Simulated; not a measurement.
# MnSb2Se4 monolayer: Hubbard U from linear response

Linear response gives U from how a shell's filling answers a small shift of its potential. The runs below do this for MnSb2Se4 monolayer.

Program: an electronic-structure code. Level of theory: functionals named at each step; plane waves, U on orthogonalised atomic orbitals unless named otherwise, collinear spin, no spin–orbit coupling. Results are calculated unless marked as measured.

### 1. Starting point

The cell holds 7 atoms: 1 Mn, 4 Se and 2 Sb. Cell: a = 6.945 Å, b = 3.978 Å, c = 20.015 Å, α = 90.0°, β = 90.0°, γ = 106.6°. It derives from MnSb2Se4. one layer cut from the bulk crystal, unrelaxed, 15 A of vacuum. Vacuum lies along c.

The cell comes from a database of computed structures, and need not be the one that the compound takes in experiment.

### 2. The reference order

The response depends on the magnetic state, so a state is chosen first, with a typed U.

One start converged, under PBEsol with U = 3.92 eV on Mn d, ortho-atomic projectors.

File input.yaml:

```yaml
crystal:
  lattice:
    - [6.944925169, -2.58e-07, 0.0]
    - [-1.139272169, 3.811348949, 0.0]
    - [0.0, 0.0, 20.014641]
  atoms:
    - { symbol: Mn, position: [0.0, 0.0, 0.5], spin: 4.5 }
    - { symbol: Se, position: [0.73809, 0.369045, 0.466945] }
    - { symbol: Se, position: [0.26191, 0.630955, 0.533055] }
    - { symbol: Se, position: [0.153901, 0.0769505, 0.374726] }
    - { symbol: Se, position: [0.846099, 0.9230495, 0.625274] }
    - { symbol: Sb, position: [0.589715, 0.2948575, 0.588621] }
    - { symbol: Sb, position: [0.410285, 0.7051425, 0.411379] }
magnetization:
  spin_polarized: true
kpoints:
  mp_grid: { grid: [7, 7, 1] }
hamiltonian:
  xc: pbesol
  hubbard:
    sites: [{ species: Mn, l: d, u_eff: 3.92 }]
    projectors: ortho-atomic
scf:
  occupations: { method: fermi_dirac, width: 0.05 }
output:
  eigenvalues: true
```

Started as:

```
> dft run input.yaml --threads 4 --pin off --max-ram 8192MiB --backend cpu --events-out ev --progress --plain --runs-dir out
```

Numbers of over 12 decimals in the logs are rounded to 6 here.

What it wrote:

```text
Engine: dft, aarch64-unknown-linux-gnu
Pseudopotentials: kind: paw
Pseudopotential: Mn, paw, valence charge 15, recommended cutoff 420 eV (normal), Mn.paw
Pseudopotential: Se, paw, valence charge 16, recommended cutoff 420 eV (normal), Se.paw
Pseudopotential: Sb, paw, valence charge 15, recommended cutoff 420 eV (normal), Sb.paw
Functional definition: PBEsol
  exchange = pbesol_x
  correlation = pbesol_c
Crystal: 7 atoms, lattice volume = 529.778 Å³
Basis set: ecut = 420 eV, 10355 PW (Γ)
Bands: 69, of which v1, the nominal top of the filled ones, is band 55 counted from 1 (54 counted from 0)
Symmetry: 4 space group operations
Space group: C2/m (ITA 12), of the structure as read, at distance tolerance 8.1e-5 Å
Magnetic group: BNS 12.58 (UNI 65), of the structure as read, at distance tolerance 8.1e-5 Å
k-points: 16 of 49
Non-local potential: Mn, projectors of the file, l = 0: 3, l = 1: 2, l = 2: 3, l = 3: 1
Non-local potential: Se, projectors of the file, l = 0: 2, l = 1: 2, l = 2: 3, l = 3: 1
Non-local potential: Sb, projectors of the file, l = 0: 2, l = 1: 2, l = 2: 2, l = 3: 2
PAW form: soft (Blöchl's): semilocal exchange-correlation on the pseudo side does not see the compensation charge
PAW frozen core: Mn, regenerated for the run's functional, and the local potential with it (the file was generated under x = pbe(κ = 0.804, μ = 0.219515), c = pbe(β = 0.066725))
PAW frozen core: Se, regenerated for the run's functional, and the local potential with it (the file was generated under x = pbe(κ = 0.804, μ = 0.219515), c = pbe(β = 0.066725))
[...]
Spin contamination: 0.0215 ħ² per cell (⟨S²⟩ above its minimum at these occupations)
Per-site moments (μB) at R_I (Å): [(4.476417, 1.117207), (0.010291, 1.083975), (0.010291, 1.083975), (0.016159, 1.117207), (0.016159, 1.117207), (0.020218, 1.083975), (0.020218, 1.083975)]
Free energy (F): -38382.351963 eV
Harris-Foulkes:  -38382.351963 eV  (|F-HF|=4.16e-8)
Internal energy: -38382.351960 eV  (E = F + TS)
E sigma→0 (E₀):  -38382.351962 eV
Entropy (-TS):   -0.000004 eV (-0.001 meV/atom)
Fermi energy:    0.159106 eV
--- Per-component energies (eV) ---
  E_band       = -3180.803396
  E_kinetic    = 1182.936956
  E_local      = -82383.260293  (includes V_loc(G=0)·N_el)
  E_nonlocal   = -1389.521185
  E_hartree    = 40280.732861
  E_xc         = -796.071002
  E_vxc        = -723.554355  (∫ρ·V_xc dr)
  E_hubbard    = 0.628547  (on-site DFT+U / exact-exchange correction)
  E_vhub       = -9.128149  (the Hubbard potential's part of the band-sum identity)
  E_paw        = -17745.158781  (= ΣΔE_a)
  E_vpaw       = -419.723058  (= ΣTr[D̂ρ^β])
  E_aug_tail   = -0.002352  (compensation charges beyond the density's cutoff)
  E_ewald      = 22462.496124
  E_core_change = 4.867166  (= ΣΔE_core)
  E_smearing   = -0.000004  (= −TS)
  E_closure    = 0.000000  (closes the sum)
  Σ components = -38382.351963   (vs F -38382.351963, Δ=0.00e0)
--- Band table (eV; the first three rows and the last of 32) ---
  k-point 0 ↑: bands = [... 51 lower, -2.0120, -1.8222, -1.6905, -1.0400, -1.0166, -0.7423, 0.8371, 1.1194, ... 10 higher]
  k-point 1 ↑: bands = [... 51 lower, -2.6361, -1.7426, -1.3843, -0.9740, -0.8491, -0.4159, 1.0401, 1.7682, ... 10 higher]
  k-point 2 ↑: bands = [... 51 lower, -3.0423, -1.7544, -1.6351, -1.4914, -0.7787, -0.6112, 1.1292, 1.9460, ... 10 higher]
  k-point 15 ↓: bands = [... 51 lower, -0.7482, 1.1133, 1.3619, 1.7685, 2.1037, 2.2814, 2.4784, 2.5402, ... 10 higher]
Occupation matrices written to <dir>
[key lines of the parts left out:]
SCF converged after 11 iterations
Magnetization: 5.0000 μB (57.0000 up, 52.0000 down)
```

Wall time 22 s (4 threads of Arm Neoverse V2, shared host); peak memory 1.8 GiB; 83 s of CPU time.

Spin moment in the sphere by atom:

```tsv
atom	spin moment in the sphere (μB)
Mn1	4.48
Se2	0.01
Se3	0.01
Se4	0.02
Se5	0.02
Sb6	0.02
Sb7	0.02
```

### 3. PBE, q-mesh 2×2×1, from U = 6 eV

The response is now measured on a state that already has a U. Where the value that comes out equals the one put in, U is self-consistent.

input.yaml, as its differences from that of step 2:

```diff
@@ -6,3 +6,3 @@
   atoms:
-    - { symbol: Mn, position: [0.0, 0.0, 0.5], spin: 4.5 }
+    - { symbol: Mn, position: [0.0, 0.0, 0.5], spin: 4.9 }
     - { symbol: Se, position: [0.73809, 0.369045, 0.466945] }
@@ -16,8 +16,9 @@
 kpoints:
-  mp_grid: { grid: [7, 7, 1] }
+  mp_grid: { grid: [6, 6, 1] }
 hamiltonian:
-  xc: pbesol
+  xc: pbe
   hubbard:
-    sites: [{ species: Mn, l: d, u_eff: 3.92 }]
+    sites: [{ species: Mn, l: d, u_eff: linear-response, starting_u: 6.0 }]
     projectors: ortho-atomic
+    lr: { qmesh: [2, 2, 1] }
 scf:
```

What it wrote:

```text
[...]
davidson cushion auto → off  (block headroom 12 ≥ Hubbard manifold empty extent 3; pin scf.eigensolver.cushion to override)
LR-U cycle 1: input U_eff = [6.000] eV
Crystal: 7 atoms, lattice volume = 529.778 Å³
Basis set: ecut = 420 eV, 10355 PW (Γ)
Bands: 69, of which v1, the nominal top of the filled ones, is band 55 counted from 1 (54 counted from 0)
Symmetry: 4 space group operations
[...]
k-points: 13 of 36
[...]
Starting moments: Σ|m| = 4.9 μB on 1 of 7 sites
[...]
iter 1 solved again at ethr=3.87e-3 eV; its pass at ethr=1.00e-1 eV (dr2=4.22e0 eV) is discarded
[...]
SCF iter  15: F=—  HF=-38745.021476 eV  |F-HF|=—  |Δ(HF+E_count)|=   1.87e-5  Δρ=3.64e-5 (↑3.50e-5 ↓3.64e-5)  dr2=4.02e-8  dr2_m=6.18e-6  M=5.000 μB ∫|m|=5.074 μB  β_m=0.30  ethr=6.47e-10  ⟨swp⟩=4.0  Hψ=3814  notcnv=0
[...]
spin-set hold released at iteration 15 (site moments' squared step at or under half its running peak, from the soft ceiling on): the magnetisation degrees of freedom join the quasi-Newton model from the next iteration; the mixer history was flushed
SCF iter  16: F=—  HF=-38745.021487 eV  |F-HF|=—  |Δ(HF+E_count)|=   1.02e-5  Δρ=3.01e-5 (↑2.71e-5 ↓3.01e-5)  dr2=1.56e-7  dr2_m=3.97e-6  M=5.000 μB ∫|m|=5.074 μB  β_m=0.65  ethr=3.69e-11  ⟨swp⟩=5.0  Hψ=4352  notcnv=0
[...]
SCF iter  22: F=-38745.021499 eV  HF=-38745.021499 eV  |F-HF|=2.91e-11  |Δ(HF+E_count)|=  7.28e-11  Δρ=3.31e-8 (↑2.97e-8 ↓3.31e-8)  dr2=5.19e-12  dr2_m=3.84e-12  M=5.000 μB ∫|m|=5.073 μB  ethr=2.31e-12 (applied; sched 1.00e-12)  ⟨swp⟩=2.0  Hψ=3211  notcnv=0
SCF 1 converged in 22 iterations: F = -38745.021499 eV  dr2 = 5.19e-12
[...]
LR-U reference ψ shed before the perturbed-orbit SCFs — 0.28 GiB of wavefunction and exchange-operator storage released
NSCF: frozen V_eff on 13 k-points
[...]
DFPT response loops at q = (0, -0.5, 0) (fractional): preconditioner auto → none (the input reference at scf.mixing.eps_inf says where Resta's filter doesn't serve); β = 0.30; Broyden in place of MSR1
[...]
LR-U cycle 1: largest |computed − input| of the U and V asked for = 2.4734 eV
LR-U result after 1 cycle(s), on the 2×2×1 q mesh at shift [0, 0, 0]:
  orbit [0]: n₀ = 5.2347, χ₀ = -0.0795 eV⁻¹, χ = -0.0621 eV⁻¹, U = 3.527 eV (written back: yes)
  q = [0.0000, 0.0000, 0.0000], weight 0.2500: sites [0] shifted on 13 pairs of k-points with 69 bands, 7 passes, the loops' stops and last bands leave some 1.1e-5 eV⁻¹ in χ
[...]
SCF 2 converged in 19 iterations: F = -38745.380812 eV  dr2 = 1.56e-8
SCF converged after 19 iterations
Magnetization: 5.0000 μB (57.0000 up, 52.0000 down)
Absolute magnetization: 5.0473 μB (∫|ρ↑−ρ↓|, with the PAW one-centre terms)
[...]
Per-site moments (μB) at R_I (Å): [(4.465408, 1.117207), (0.013538, 1.083975), (0.013538, 1.083975), (0.019531, 1.117207), (0.019531, 1.117207), (0.020679, 1.083975), (0.020679, 1.083975)]
Free energy (F): -38745.380812 eV
[...]
Internal energy: -38745.380808 eV  (E = F + TS)
E sigma→0 (E₀):  -38745.380810 eV
Entropy (-TS):   -0.000004 eV (-0.001 meV/atom)
Fermi energy:    0.264520 eV
[...]
--- Band table (eV; the first three rows and the last of 26) ---
  k-point 0 ↑: bands = [... 51 lower, -1.8943, -1.7360, -1.6103, -0.9487, -0.9294, -0.6667, 0.9457, 1.2486, ... 10 higher]
  k-point 1 ↑: bands = [... 51 lower, -2.6440, -1.6909, -1.3170, -0.8220, -0.8033, -0.2730, 1.1552, 1.8509, ... 10 higher]
  k-point 2 ↑: bands = [... 51 lower, -2.9426, -1.8499, -1.7604, -1.5216, -0.9011, -0.4983, 1.3203, 2.0275, ... 10 higher]
  k-point 12 ↓: bands = [... 51 lower, -0.6706, 0.8181, 1.4574, 1.6785, 2.1103, 2.1866, 2.3988, 2.4296, ... 10 higher]
Occupation matrices written to <dir>
```

The job ended after 5.1 min (4 threads; peak memory 3.3 GiB; 20 min of CPU time).

Site by site:

```tsv
site	electrons	χ₀ (1/eV)	χ (1/eV)	U (eV)
Mn1	5.235	-0.07947	-0.06207	3.53
```

For Mn1 the on-site elements alone give 1/χ₀ − 1/χ = 3.53 eV, the inverses of the full matrices 3.53 eV, and the program reports 3.53 eV. The state, moments and gap printed next belong to the closing SCF at this U.

Numbers from this step:

```yaml
magnetization: 5 μB
final_state: ferromagnetic
largest_moment: 4.465 μB
```

U on Mn is 3.53 eV.

### 4. PBE, q-mesh 2×2×1, from U = 4.5 eV

The response is now measured on a state that already has a U. Where the value that comes out equals the one put in, U is self-consistent.

input.yaml, as its differences from that of step 3:

```diff
@@ -20,3 +20,3 @@
   hubbard:
-    sites: [{ species: Mn, l: d, u_eff: linear-response, starting_u: 6.0 }]
+    sites: [{ species: Mn, l: d, u_eff: linear-response, starting_u: 4.5 }]
     projectors: ortho-atomic
```

What it wrote:

```text
[...]
LR-U cycle 1: input U_eff = [4.500] eV
Crystal: 7 atoms, lattice volume = 529.778 Å³
Basis set: ecut = 420 eV, 10355 PW (Γ)
Bands: 69, of which v1, the nominal top of the filled ones, is band 55 counted from 1 (54 counted from 0)
Symmetry: 4 space group operations
[...]
k-points: 13 of 36
[...]
Starting moments: Σ|m| = 4.9 μB on 1 of 7 sites
[...]
SCF iter  23: F=-38745.227389 eV  HF=-38745.227389 eV  |F-HF|=1.46e-11  |Δ(HF+E_count)|=  2.18e-11  Δρ=1.03e-8 (↑1.03e-8 ↓6.93e-9)  dr2=1.31e-12  dr2_m=2.08e-13  M=5.000 μB ∫|m|=5.056 μB  ethr=2.30e-12 (applied; sched 1.00e-12)  ⟨swp⟩=2.0  Hψ=3212  notcnv=0
SCF 1 converged in 23 iterations: F = -38745.227389 eV  dr2 = 1.31e-12
[...]
LR-U cycle 1: largest |computed − input| of the U and V asked for = 0.8025 eV
LR-U result after 1 cycle(s), on the 2×2×1 q mesh at shift [0, 0, 0]:
[...]
SCF 2 converged in 19 iterations: F = -38745.352663 eV  dr2 = 4.14e-8
SCF converged after 19 iterations
Magnetization: 5.0000 μB (57.0000 up, 52.0000 down)
Absolute magnetization: 5.0489 μB (∫|ρ↑−ρ↓|, with the PAW one-centre terms)
[...]
Per-site moments (μB) at R_I (Å): [(4.472990, 1.117207), (0.012500, 1.083975), (0.012500, 1.083975), (0.018592, 1.117207), (0.018592, 1.117207), (0.020324, 1.083975), (0.020324, 1.083975)]
Free energy (F): -38745.352663 eV
[...]
Internal energy: -38745.352660 eV  (E = F + TS)
E sigma→0 (E₀):  -38745.352661 eV
Entropy (-TS):   -0.000004 eV (-0.001 meV/atom)
Fermi energy:    0.260556 eV
[...]
--- Band table (eV; the first three rows and the last of 26) ---
  k-point 0 ↑: bands = [... 51 lower, -1.9054, -1.7365, -1.6109, -0.9591, -0.9367, -0.6664, 0.9457, 1.2462, ... 10 higher]
  k-point 1 ↑: bands = [... 51 lower, -2.6521, -1.6913, -1.3201, -0.8333, -0.8049, -0.2802, 1.1547, 1.8510, ... 10 higher]
  k-point 2 ↑: bands = [... 51 lower, -2.9510, -1.8528, -1.7642, -1.5230, -0.9120, -0.5099, 1.3201, 2.0265, ... 10 higher]
  k-point 12 ↓: bands = [... 51 lower, -0.6710, 0.8210, 1.4586, 1.6776, 2.1587, 2.1949, 2.3978, 2.4290, ... 10 higher]
Occupation matrices written to <dir>
```

Run time: 5 min. Hardware: 4 threads; peak memory 3.4 GiB; 19 min of CPU time.

Site by site:

```tsv
site	electrons	χ₀ (1/eV)	χ (1/eV)	U (eV)
Mn1	5.280	-0.1031	-0.07463	3.70
```

For Mn1 the on-site elements alone give 1/χ₀ − 1/χ = 3.70 eV, the inverses of the full matrices 3.70 eV, and the program reports 3.70 eV. The state, moments and gap printed next belong to the closing SCF at this U.

This step gave:

* magnetization: 5 μB
* final state: ferromagnetic
* largest moment: 4.473 μB

U on Mn is 3.70 eV here against 3.53 eV (+5 %) in the run that differs in the starting U alone (PBE, q-mesh 2×2×1, from U = 6 eV), at 0.97 times its CPU time.

### 5. PBE, q-mesh 2×2×1, strain in the plane to area × 1.08

A change of volume alters both the overlap and the screening, so U need not stay put.

The cell differs from that of the last finished run.

input.yaml, as its differences from that of step 4:

```diff
@@ -2,4 +2,4 @@
   lattice:
-    - [6.944925169, -2.58e-07, 0.0]
-    - [-1.139272169, 3.811348949, 0.0]
+    - [7.2173779485, -2.681e-07, 0.0]
+    - [-1.1839663682, 3.960870015, 0.0]
     - [0.0, 0.0, 20.014641]
@@ -20,3 +20,3 @@
   hubbard:
-    sites: [{ species: Mn, l: d, u_eff: linear-response, starting_u: 4.5 }]
+    sites: [{ species: Mn, l: d, u_eff: linear-response }]
     projectors: ortho-atomic
```

What it wrote:

```text
[...]
k-point 1 ↑: bands = [... 51 lower, -2.9030, -1.9334, -1.7676, -1.2972, -1.2137, -0.9018, 0.7656, 1.2141, ... 10 higher]
  k-point 2 ↑: bands = [... 51 lower, -3.1912, -2.1685, -2.1254, -1.8142, -1.4463, -0.9474, 0.8900, 1.4586, ... 10 higher]
  k-point 12 ↓: bands = [... 51 lower, -1.1995, 0.3020, 1.0113, 1.0463, 1.5281, 1.6454, 2.0069, 2.0162, ... 10 higher]
Occupation matrices written to <dir>
[key lines of the parts left out:]
SCF converged after 18 iterations
Magnetization: 5.0000 μB (57.0000 up, 52.0000 down)
Free energy (F): -38745.202769 eV
Fermi energy:    -0.268138 eV
```

The job ended after 5.6 min (4 threads; peak memory 3.6 GiB; 22 min of CPU time).

Bare and screened response, and U:

```tsv
site	electrons	χ₀ (1/eV)	χ (1/eV)	U (eV)
Mn1	5.404	-0.2151	-0.1134	4.17
```

For Mn1 the on-site elements alone give 1/χ₀ − 1/χ = 4.17 eV, the inverses of the full matrices 4.17 eV, and the program reports 4.17 eV. The state, moments and gap printed next belong to the closing SCF at this U.

Read from the output:

| Item | Value |
| --- | --- |
| magnetization | 5 μB |
| final state | ferromagnetic |
| largest moment | 4.54 μB |

U on Mn is 4.17 eV. No earlier run differs from this one in a single respect, so no shift is read off.

### 6. PBE, q-mesh 2×2×1, from U = 3 eV

The response is now measured on a state that already has a U. Where the value that comes out equals the one put in, U is self-consistent.

input.yaml, as its differences from that of step 5:

```diff
@@ -2,4 +2,4 @@
   lattice:
-    - [7.2173779485, -2.681e-07, 0.0]
-    - [-1.1839663682, 3.960870015, 0.0]
+    - [6.944925169, -2.58e-07, 0.0]
+    - [-1.139272169, 3.811348949, 0.0]
     - [0.0, 0.0, 20.014641]
@@ -20,3 +20,3 @@
   hubbard:
-    sites: [{ species: Mn, l: d, u_eff: linear-response }]
+    sites: [{ species: Mn, l: d, u_eff: linear-response, starting_u: 3.0 }]
     projectors: ortho-atomic
```

What it wrote:

```text
[...]
LR-U cycle 1: input U_eff = [3.000] eV
Crystal: 7 atoms, lattice volume = 529.778 Å³
Basis set: ecut = 420 eV, 10355 PW (Γ)
Bands: 69, of which v1, the nominal top of the filled ones, is band 55 counted from 1 (54 counted from 0)
Symmetry: 4 space group operations
[...]
k-points: 13 of 36
[...]
Starting moments: Σ|m| = 4.9 μB on 1 of 7 sites
[...]
k-point 1 ↑: bands = [... 51 lower, -2.6598, -1.6918, -1.3232, -0.8444, -0.8062, -0.2872, 1.1542, 1.8511, ... 10 higher]
  k-point 2 ↑: bands = [... 51 lower, -2.9588, -1.8556, -1.7678, -1.5243, -0.9224, -0.5212, 1.3199, 2.0256, ... 10 higher]
  k-point 12 ↓: bands = [... 51 lower, -0.6715, 0.8237, 1.4597, 1.6767, 2.2026, 2.2077, 2.3967, 2.4283, ... 10 higher]
Occupation matrices written to <dir>
[key lines of the parts left out:]
SCF converged after 19 iterations
Magnetization: 5.0000 μB (57.0000 up, 52.0000 down)
Free energy (F): -38745.324606 eV
Fermi energy:    0.256718 eV
```

Wall time 4.8 min (4 threads); peak memory 3.3 GiB; 19 min of CPU time.

Site by site:

```tsv
site	electrons	χ₀ (1/eV)	χ (1/eV)	U (eV)
Mn1	5.331	-0.1331	-0.08784	3.87
```

For Mn1 the on-site elements alone give 1/χ₀ − 1/χ = 3.87 eV, the inverses of the full matrices 3.87 eV, and the program reports 3.87 eV. The state, moments and gap printed next belong to the closing SCF at this U.

Numbers from this step:

| Quantity | Value |
| --- | --- |
| magnetization | 5 μB |
| final state | ferromagnetic |
| largest moment | 4.481 μB |

U on Mn is 3.87 eV here against 3.70 eV (+5 %) in the run that differs in the starting U alone (PBE, q-mesh 2×2×1, from U = 4.5 eV), at 0.98 times its CPU time.

### 7. PBE, q-mesh 2×2×1, from U = 1.5 eV

The response is now measured on a state that already has a U. Where the value that comes out equals the one put in, U is self-consistent.

input.yaml, as its differences from that of step 6:

```diff
@@ -20,3 +20,3 @@
   hubbard:
-    sites: [{ species: Mn, l: d, u_eff: linear-response, starting_u: 3.0 }]
+    sites: [{ species: Mn, l: d, u_eff: linear-response, starting_u: 1.5 }]
     projectors: ortho-atomic
```

What it wrote:

```text
[...]
LR-U cycle 1: input U_eff = [1.500] eV
Crystal: 7 atoms, lattice volume = 529.778 Å³
Basis set: ecut = 420 eV, 10355 PW (Γ)
Bands: 69, of which v1, the nominal top of the filled ones, is band 55 counted from 1 (54 counted from 0)
Symmetry: 4 space group operations
[...]
k-points: 13 of 36
[...]
Starting moments: Σ|m| = 4.9 μB on 1 of 7 sites
[...]
k-point 1 ↑: bands = [... 51 lower, -2.6673, -1.6922, -1.3262, -0.8556, -0.8074, -0.2942, 1.1538, 1.8512, ... 10 higher]
  k-point 2 ↑: bands = [... 51 lower, -2.9663, -1.8585, -1.7714, -1.5257, -0.9329, -0.5325, 1.3197, 2.0245, ... 10 higher]
  k-point 12 ↓: bands = [... 51 lower, -0.6720, 0.8266, 1.4608, 1.6758, 2.2100, 2.2589, 2.3956, 2.4277, ... 10 higher]
Occupation matrices written to <dir>
[key lines of the parts left out:]
SCF converged after 19 iterations
Magnetization: 5.0000 μB (57.0000 up, 52.0000 down)
Free energy (F): -38745.295691 eV
Fermi energy:    0.252870 eV
```

It took 5 min on 4 threads; peak memory 3.4 GiB.

Bare and screened response, and U:

```tsv
site	electrons	χ₀ (1/eV)	χ (1/eV)	U (eV)
Mn1	5.387	-0.1720	-0.1013	4.05
```

For Mn1 the on-site elements alone give 1/χ₀ − 1/χ = 4.05 eV, the inverses of the full matrices 4.05 eV, and the program reports 4.05 eV. The state, moments and gap printed next belong to the closing SCF at this U.

Numbers from this step:

| Property | Result |
| --- | --- |
| magnetization | 5 μB |
| final state | ferromagnetic |
| largest moment | 4.488 μB |

U on Mn is 4.05 eV here against 3.87 eV (+5 %) in the run that differs in the starting U alone (PBE, q-mesh 2×2×1, from U = 3 eV), at 1.0 times its CPU time.

(Part 1 of 2 ends here.)

[Logs and program files are shortened in this print: banners, set-up blocks, solver, clock and traceback lines can be left out without a mark of their own.]

[Logs are printed without paths, hosts, clocks, repeated set-up lines and the standing remarks that a program may print on its own settings, such as how far it seeks lower states.]

[Hosts, paths, dates, database ids (printed as entryN), source tags and the programs' standing remarks are cut or masked in the printed files.]

[Where a cell is said to come from a database of computed structures, the database is the Materials Project.]
